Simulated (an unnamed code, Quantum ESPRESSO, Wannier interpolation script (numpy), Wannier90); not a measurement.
# FeCo: anomalous Hall and Nernst conductivities from Wannier functions, part 3 of 3

Aim: the intrinsic anomalous Hall and Nernst conductivities of FeCo, and how far they are converged.

Quantum ESPRESSO and Wannier90; PBE, plane waves, spinors with spin–orbit coupling; Wannier interpolation.

So far. Step 2 (SCF on spinors): The run ends ferromagnetic, in the typed pattern.

## (9) Berry-phase sums

Level of this step: Wannier interpolation of PBE plane-wave DFT on spinors with spin-orbit coupling, PseudoDojo norm-conserving fully relativistic potentials; rigid bands, intrinsic parts; majority spin along the axis (Wannier interpolation script (numpy)).

The Berry curvature peaks sharply where spin–orbit coupling splits states near the Fermi energy, so the sum is repeated on finer meshes, and a temperature smooths the occupation step.

A script takes Wannier90's subspace and gauge as they are, with no iterations of its own, and reads the exact spin matrices. Pairs of states closer than 0.02 eV are damped in the spin and orbital sums (the key broadening serves the optics alone). Meshes are rounded to multiples of the Wannier mesh, and the results are averaged over the point group, which imposes its zeros and equalities. The key l_leaves_out drops the listed p shells from the orbital operator. Vectors are given as (σ_yz, σ_zx, σ_xy). The axis is that of the majority spin, which the programs print as a positive magnetization (up less down electrons); the magnetic moment of electrons points against their spin, so papers that count along it give the other sign.

berry.in

```
seed = w
model = wannier90
reduce_mesh = true
fermi_energy = 18.41455
temperature = 300
threads = 4
electrons = 17
moments = 2.031 2.031 0.000  1.288 1.288 0.000
meshes = 25 25 25  50 50 50  75 75 75
outer_window = 9.12 68.37
frozen_window = 9.12 21.41
l_leaves_out = 2 5  # p shells of the metals
broadening = 0.05
plane = -0.0 -0.5 -0.5  0 1 0  0 0 1
plane_points = 61
node_window = 0.2
node_mesh = 14
```

Started as:

```bash
> python berry.py berry.in
```

Output:

```text
Wannier interpolation of Berry-phase quantities

 bands 74, functions 36, k-points 125 (5 5 5), neighbours 6
 states in the outer window: 64 to 73; frozen: 20 to 24
 subspace: Omega_I = 19.6681 A^2 [...]; least singular value of the projections 2.53e-01; [...]; share on the trial orbitals 0.9804
 total spread 36.0492 A^2
   n      centre (A)                     spread (A^2)
   1    1.4285    1.4285    1.4285     1.6764
   2    1.4285    1.4285    1.4285     1.6764
   3    1.4285    1.4285    1.4285     1.6089
   4    1.4285    1.4285    1.4285     1.6089
   5    1.4285    1.4285    1.4285     1.6090
   6    1.4285    1.4285    1.4285     1.6090
[...]
sums are averaged over 8 operations of the point group (4 with time reversal)
 Fermi level of the model for 17 electrons at 300 K: 18.4161 eV (+2 meV from the typed one)
 model ready after 28 s

 anomalous Hall conductivity at the Fermi level (S/cm)
   mesh            T = 0: yz          zx          xy    |  T: yz          zx          xy       seconds   points summed
   25   25   25       -356.9      -356.9         0.0  |      -169.2      -169.2         0.0      25.6     15625
   50   50   50       -171.2      -171.2         0.0  |      -176.4      -176.4         0.0      36.6     23250
   75   75   75       -170.6      -170.6         0.0  |      -155.5      -155.5         0.0     100.5     64000
 mesh 25 25 25: spin Hall z:xy x:yz y:zx     535.6     372.4     294.0; orbital    1659.0    1630.7    1687.5; Nernst   0.289   0.289   0.000
 mesh 50 50 50: spin Hall z:xy x:yz y:zx     513.7     313.6     293.1; orbital    1655.0    1669.2    1687.5; Nernst  -0.068  -0.068   0.000
 mesh 75 75 75: spin Hall z:xy x:yz y:zx     536.8     312.5     292.3; orbital    1622.8    1635.9    1654.0; Nernst  -0.165  -0.165   0.000
 largest part removed by the averaging on the shifted mesh 25 25 25 (noise of model and mesh): ahc 16, shc 65, ohc 38

 at the Fermi level, T = 300 K: states below 16.999, density of states 1.253 /eV a cell
 anomalous Nernst conductivity yz zx xy (A/(m K)):    -0.165    -0.165     0.000
 plasma energies xx yy zz (eV):    6.345    6.345    6.386
 spin moment of the model (muB):    3.261    3.261    0.000
 orbital moment about the atoms (muB):   0.1034   0.1034   0.0000
 spin Hall conductivity ((hbar/e) S/cm); rows current, columns field
   x         0.0        0.0      314.3
             0.0        0.0      312.5
          -302.6     -292.3        0.0
   y         0.0        0.0     -312.5
             0.0        0.0     -314.3
           292.3      302.6        0.0
   z        37.6      536.8        0.0
          -536.8      -37.6        0.0
             0.0        0.0        0.0
 orbital (atom-centred) Hall conductivity ((hbar/e) S/cm); rows current, columns field
   x         0.0        0.0       19.8
             0.0        0.0     1635.9
             2.1    -1654.0        0.0
   y         0.0        0.0    -1635.9
             0.0        0.0      -19.8
          1654.0       -2.1        0.0
   z         0.4     1622.8        0.0
         -1622.8       -0.4        0.0
             0.0        0.0        0.0
[...]
curvature map on 61 x 61 points: largest |Omega| x y z (A^2)        9.5       48.3      200.2

 touching points of neighbouring bands within 0.2 eV: 7 found (10 s; the search isn't exhaustive)
    k (fractional)              lower band  E-EF (eV)  Chern number
  -0.0004   0.0004   0.3930       19      -0.080 line or unresolved
   0.0033  -0.0033  -0.3861       19      -0.055 line or unresolved
   0.0722  -0.0722  -0.2721       18       0.188 line or unresolved
  -0.0722   0.0722  -0.2721       18       0.188 line or unresolved
  -0.0108   0.4426   0.0000       20      -0.181       +1
   0.4426  -0.0108   0.0000       20      -0.181       +1
  -0.0035   0.0035   0.3856       19      -0.053 line or unresolved

 done after 216 s
```

It took 3.6 min on 4 threads of Arm Neoverse N1, shared host; peak memory 0.6 GiB.

The model follows the run's bands within 1.5 eV of the Fermi energy to 8.4 meV r.m.s. and 85 meV at worst, inside the 50 and 400 meV that were set as limits.

On the meshes from coarse to fine the Hall conductivity along the spin axis at 300 K reads -239, -249 and -220 S/cm. The last step changes it by about 13 %, so the sum is not converged.

T = 300 K, mesh [75, 75, 75]. Anomalous Hall conductivity, yz = zx against shift of the Fermi energy, zero at the neutral filling:

| shift of the Fermi energy (eV) | anomalous Hall conductivity, yz = zx (S/cm) |
| --- | --- |
| -1.50 | 596 |
| -1.40 | -31.9 |
| -1.30 | -204 |
| -1.20 | -451 |
| -1.10 | -515 |
| -1.00 | -332 |
| -0.90 | -130 |
| -0.80 | -123 |
| -0.65 | -127 |
| -0.55 | -102 |
| -0.45 | -87.4 |
| -0.35 | -81.4 |
| -0.25 | -117 |
| -0.15 | -110 |
| -0.05 | -158 |
| 0.00 | -156 |
| 0.05 | -138 |
| 0.15 | -53.7 |
| 0.25 | 39.3 |
| 0.35 | -327 |
| 0.45 | -601 |
| 0.55 | -460 |
| 0.65 | -157 |
| 0.80 | 80.1 |
| 0.90 | 218 |
| 1.00 | 31.1 |
| 1.10 | -138 |
| 1.20 | -94 |
| 1.30 | 22 |
| 1.40 | -67.8 |
| 1.50 | -125 |

Sign(Ω) log10(1 + |Ω|/Å²), Ω along x of the filled states over k along [0.0, 1.0, 0.0] and k along [0.0, 0.0, 1.0].

Ten even steps from '_' (-0.33) to '@' (0.28), each cell a mean:
```
@@%%##****++++++==__====================__==++++++****##%%@@
####********++**++--**++----====----++**--++**++********####
********++++++++==--++++==--====--==++++--==++++++++********
++****++++++++++++==**##**++++++++**##**==++++++++++++****++
++**++++++++++++++++++****++++++++****++++++++++++++++++**++
++**++++++++++++++++++++++++++++++++++++++++++++++++++++**++
..------==++++++++++++++++++++++++++++++++++++++++==------..
--++====++++++++++++++++++++++++++++++++++++++++++++====++--
====++++****++++++++++++++++++++++++++++++++++++****++++====
====__==**++++++++++++++++++++++++++++++++++++++++**==__====
====::==++++++++++++++++++++++++++++++++++++++++++++==::====
====::==++++++++++++++++++++++++++++++++++++++++++++==::====
====__==**++++++++++++++++++++++++++++++++++++++++**==__====
====++++****++++++++++++++++++++++++++++++++++++****++++====
--++====++++++++++++++++++++++++++++++++++++++++++++====++--
..------==++++++++++++++++++++++++++++++++++++++++==------..
++**++++++++++++++++++++++++++++++++++++++++++++++++++++**++
++**++++++++++++++++++****++++++++****++++++++++++++++++**++
++****++++++++++++==**##**++++++++**##**==++++++++++++****++
********++++++++==--++++==--====--==++++--==++++++++********
####********++**++--**++----====----++**--++**++********####
@@%%##****++++++==__====================__==++++++****##%%@@
```
Columns: k along [0.0, 1.0, 0.0] from -0.5 to 0.5; rows upwards: k along [0.0, 0.0, 1.0] from -0.5 to 0.5.

Touching points found near the Fermi energy:

| k1 | k2 | k3 | lower band of the model | E - EF (eV) | Chern number (0: line or unresolved) |
| --- | --- | --- | --- | --- | --- |
| -4.00e-4 | 4.00e-4 | 0.393 | 19 | -0.08 | 0 |
| 0.0033 | -0.0033 | -0.3861 | 19 | -0.055 | 0 |
| 0.0722 | -0.0722 | -0.2721 | 18 | 0.188 | 0 |
| -0.0722 | 0.0722 | -0.2721 | 18 | 0.188 | 0 |
| -0.0108 | 0.4426 | 0 | 20 | -0.181 | 1 |
| 0.4426 | -0.0108 | 0 | 20 | -0.181 | 1 |
| -0.0035 | 0.0035 | 0.3856 | 19 | -0.053 | 0 |

Lorentzian half width 0.05 eV; sound only where both levels lie in the frozen window. Interband conductivity against photon energy:

| photon energy (eV) | Re xx = Re yy (S/cm) | Re zz (S/cm) | Re yz = Re zx (S/cm) | Im yz = Im zx (S/cm) |
| --- | --- | --- | --- | --- |
| 0.0000 | 2377 | 2126 | -130 | 0 |
| 0.2500 | 1944 | 1827 | -92 | -14 |
| 0.5000 | 951 | 918 | -68 | -16 |
| 0.7500 | 1582 | 1570 | -22 | 65 |
| 1.0000 | 5221 | 5201 | -308 | 72 |
| 1.2500 | 3931 | 3930 | -216 | -32 |
| 1.5000 | 4546 | 4555 | -245 | -62 |
| 1.7500 | 5548 | 5539 | -221 | -151 |
| 2.0000 | 6815 | 6819 | -207 | -239 |
| 2.2500 | 8262 | 8270 | -91 | -313 |
| 2.5000 | 10508 | 10520 | 122 | -269 |
| 2.7500 | 9263 | 9260 | 29 | -124 |
| 3.0000 | 7768 | 7780 | 58 | -128 |
| 3.2500 | 7035 | 7047 | 62 | -127 |
| 3.5000 | 5941 | 5935 | 77 | -89 |
| 3.7500 | 4610 | 4606 | 69 | -70 |
| 4.0000 | 3783 | 3781 | 64 | -56 |
| 4.2500 | 3226 | 3227 | 54 | -43 |
| 4.5000 | 2979 | 2981 | 46 | -55 |
| 4.7500 | 2616 | 2618 | 52 | -46 |
| 5.0000 | 2528 | 2527 | 52 | -40 |
| 5.2500 | 2782 | 2784 | 56 | -39 |
| 5.5000 | 2751 | 2747 | 63 | -38 |
| 5.7500 | 2661 | 2658 | 63 | -27 |
| 6.0000 | 2570 | 2568 | 83 | -17 |

## (10) Spin Hall conductivity by postw90

postw90 gives one component by its own formula, as a check of size and sign.

w.win

```
(the same file with)
berry = true
berry_task = shc
shc_method = qiao
berry_kmesh = 25 25 25
shc_alpha = 1
shc_beta = 2
shc_gamma = 3
kubo_adpt_smr = false
kubo_smr_fixed_en_width = 0.02
fermi_energy_min = 17.4145
fermi_energy_max = 19.4145
fermi_energy_step = 0.1
```

Started as:

```bash
> OMP_NUM_THREADS=1 mpirun -n 4 postw90.x w > shc.out
```

Output:

```text
[excerpt: banners, tables of k-points and intermediate centres left out]
                                    SYSTEM
                                    ------
                              Lattice Vectors (Ang)
                    a_1     2.857000   0.000000   0.000000
                    a_2     0.000000   2.857000   0.000000
                    a_3     0.000000   0.000000   2.857000
                   Unit Cell Volume:      23.32012  (Ang^3)
                        Reciprocal-Space Vectors (Ang^-1)
                    b_1     2.199225   0.000000   0.000000
                    b_2     0.000000   2.199225   0.000000
                    b_3     0.000000   0.000000   2.199225
 *----------------------------------------------------------------------------*
 |   Site       Fractional Coordinate          Cartesian Coordinate (Ang)     |
 +----------------------------------------------------------------------------+
 | fe   1   0.50000   0.50000   0.50000   |    1.42850   1.42850   1.42850    |
 | co   1   0.00000   0.00000   0.00000   |    0.00000   0.00000   0.00000    |
 *----------------------------------------------------------------------------*
 *-------------------------------- POSTW90 -----------------------------------*
 |  Number of Wannier Functions               :                36             |
 |  Number of electrons per state             :                 1             |
 |  Scissor shift applied to conduction bands :             0.000             |
 |  Number of valence bands                   :       not defined             |
 |  Fermi energy     :      21 steps from   17.415 to   19.415 eV             |
 |  Output verbosity (1=low, 5=high)          :                 1             |
 |  Timing Level (1=low, 5=high)              :                 1             |
[... cut ...]
 +----------------------------------------------------------------------------+
 | Completeness relation is fully satisfied [Eq. (B1), PRB 56, 12847 (1997)]  |
 +----------------------------------------------------------------------------+
 |                  b_k Vectors (Ang^-1) and Weights (Ang^2)                  |
 |                  ----------------------------------------                  |
 |            No.         b_k(x)      b_k(y)      b_k(z)        w_b           |
 |            ---        --------------------------------     --------        |
 +----------------------------------------------------------------------------+
 |                           b_k Directions (Ang^-1)                          |
 |                           -----------------------                          |
 |            No.           x           y           z                         |
 |            ---        --------------------------------                     |
 +----------------------------------------------------------------------------+
 Reading restart information from file w.chk :
 written on   at 19:30:40 ... done
 Reading overlaps from w.mmn in get_AA_R
 Reading spin matrices from w.spn in get_SS_R : Created
 Reading spin matrices from w.spn in get_SHC_R : Created
 Reading overlaps from w.mmn in get_SHC_R
 Properties calculated in module  b e r r y
   * Spin Hall Conductivity
     Qiao's SHC (Phys.Rev.B 98.214402)
     Fermi energy scan
 Calculation started
   k-points       wall      diff
 Interpolation grid: 25 25 25
 Using fixed smearing
       fixed smearing width    0.020 eV
 Output data files related to Spin Hall conductivity:
   * w-shc-fermiscan.dat
 All done: postw90 exiting
```

Hardware: 4 MPI ranks.

The component asked for, z:xy, has its spin off the axis of the moments.

T = 0 K, mesh [25, 25, 25]. The spin Hall conductivity, z:xy by shift of the Fermi energy, zero at the Fermi energy typed for the model:

| shift of the Fermi energy (eV) | spin Hall conductivity, z:xy ((hbar/e) S/cm) |
| --- | --- |
| -1.000 | 939 |
| -0.900 | 736 |
| -0.800 | 211 |
| -0.700 | 72.2 |
| -0.600 | 75.9 |
| -0.500 | 88.5 |
| -0.400 | 77.4 |
| -0.300 | 78.1 |
| -0.200 | 520 |
| -0.100 | 772 |
| 0.000 | 436 |
| 0.100 | 407 |
| 0.200 | 190 |
| 0.300 | 163 |
| 0.400 | 187 |
| 0.500 | 1639 |
| 0.600 | 586 |
| 0.700 | 2729 |
| 0.800 | 3598 |
| 0.900 | 805 |
| 1.000 | 462 |

The scan is centred on the Fermi energy typed for the model. At zero temperature and on this coarse mesh it is a rough check: at zero shift it gives 436, and the dense sum at 300 K gave 537 for this component.

## (11) Results

```json
{
 "state": "ferromagnetic",
 "anomalous Hall conductivity at 300 K (yz, zx, xy)": "-156, -156, 0 S/cm",
 "anomalous Nernst conductivity at 300 K": "-0.16, -0.16, 0 A/(m K), in doubt",
 "Wannier functions": "36, miss along the path 8.4 meV r.m.s. near the Fermi energy"
}
```

**Reading.** At 300 K the intrinsic Hall conductivity along the spin axis is -220 S/cm (in doubt, see below). In doubt: the Hall value (not converged in the mesh) and the Nernst value (not converged in the mesh). A shift of the Fermi energy by ±0.1 eV moves the largest component between -158 and -117 S/cm. The curvature on the map reaches about 9.5 Å². The search found 2 touching points with a Chern number within 0.2 eV of the Fermi energy; their charges sum to +2, so the list is not whole. No headline spin Hall value is taken, since the listed components don't have their spin along these moments. Only the intrinsic part is computed; wherever there are carriers, scattering adds side-jump and skew parts of either sign. The typed magnetic state was kept; it was not shown to be the lowest, and a real sample may order otherwise.

[Logs and program files are shortened in this print: banners, set-up blocks, solver, clock and traceback lines can be left out without a mark of their own.]

[Logs are printed without paths, hosts, clocks, repeated set-up lines and the standing remarks that a program may print on its own settings, such as how far it seeks lower states.]

[Hosts, paths, dates, database ids (printed as entryN), source tags and the programs' standing remarks are cut or masked in the printed files.]

[Where a cell is said to come from a database of computed structures, the database is the Materials Project.]

[Lattice constants of own cells that a recipe calls measured were typed without a cited source.]

[This study's Quantum ESPRESSO runs used version 7.5.]
